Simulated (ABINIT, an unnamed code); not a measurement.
BaTiO3 (P4mm), treated twice.

```xyz
5
Lattice="3.9905 0.0000 0.0000 0.0000 3.9905 0.0000 0.0000 0.0000 4.0230" Properties=species:S:1:pos:R:3 pbc="T T T"
Ba    0.0000    0.0000    0.0000
Ti    1.9952    1.9952    2.1000
O     1.9952    1.9952    3.9385
O     1.9952    0.0000    1.9632
O     0.0000    1.9952    1.9632
```

The cell and positions come from the Crystallography Open Database and are kept as given unless a step says otherwise. Spin-orbit coupling is left out unless a run names it.

The first (ABINIT, G0W0 on PBE, norm-conserving files, 4×4×4 mesh, 140 bands, screening to 141.5 eV, Godby-Needs plasmon pole) moved the gap on the mesh from 1.85 eV to 3.35 eV.

Q: What gap does the second give (ABINIT, G0W0 on PBE, norm-conserving files, 4×4×4 mesh, 140 bands, screening to 141.5 eV, contour deformation)?

3.38 eV, that is +0.03 eV from the first. These two treatments agree here; that need not hold for other pole counts or grids.

In the G0W0 run levels were corrected at 2 k points alone, so a gap called «on the mesh» is the least over those, and an edge elsewhere would be missed.

The 4×4×4 mesh is coarse for this cell, which bears on the long-range parts of exchange and screening.

Measured cost of this study's runs, whether or not they are used above (ABINIT, PBE, BaTiO3, 5 atoms, cutoff 38 Ha), all on 4 MPI ranks of Arm Neoverse V1, shared host:

| run | k-mesh | bands | screening cutoff | frequencies | wall time |
| --- | --- | --- | --- | --- | --- |
| SCF | 6×6×6 | – | – | – | 84 s |
| states at fixed density | 4×4×4 | 322 | – | – | 6.7 min |
| screening | 4×4×4 | 140 | 5.2 Ha | plasmon pole | 3.8 min |
| G0W0 self-energy | 4×4×4 | 140 | 5.2 Ha | plasmon pole | 27 s |
| screening | 4×4×4 | 140 | 5.2 Ha | – | 6 min |
| G0W0 self-energy | 4×4×4 | 140 | 5.2 Ha | contour deformation | 17 s |

Each time is that of one step. Some steps read the files of earlier runs, which need not all be listed here.

[Paths, hosts, dates, memory and timing lines, banners, echoed tables and standing remarks are left out of the program output.]

[Logs are printed without paths, hosts, clocks, repeated set-up lines and the standing remarks that a program may print on its own settings, such as how far it seeks lower states.]

[Runs of the session that timed out or met a known fault of the program may be left out.]

[Hosts, paths, dates, database ids (printed as entryN), source tags and the programs' standing remarks are cut or masked in the printed files.]

[G0W0 gaps are taken among the corrected bands and points alone; a level outside them can change the order at an edge.]

[Where the unnamed code stands beside ABINIT at settings called matched, ABINIT's density can come from a denser mesh and the files from another edition; pairs whose starting gaps differed by over 0.03 eV were left out, so agreement reads better than it is.]
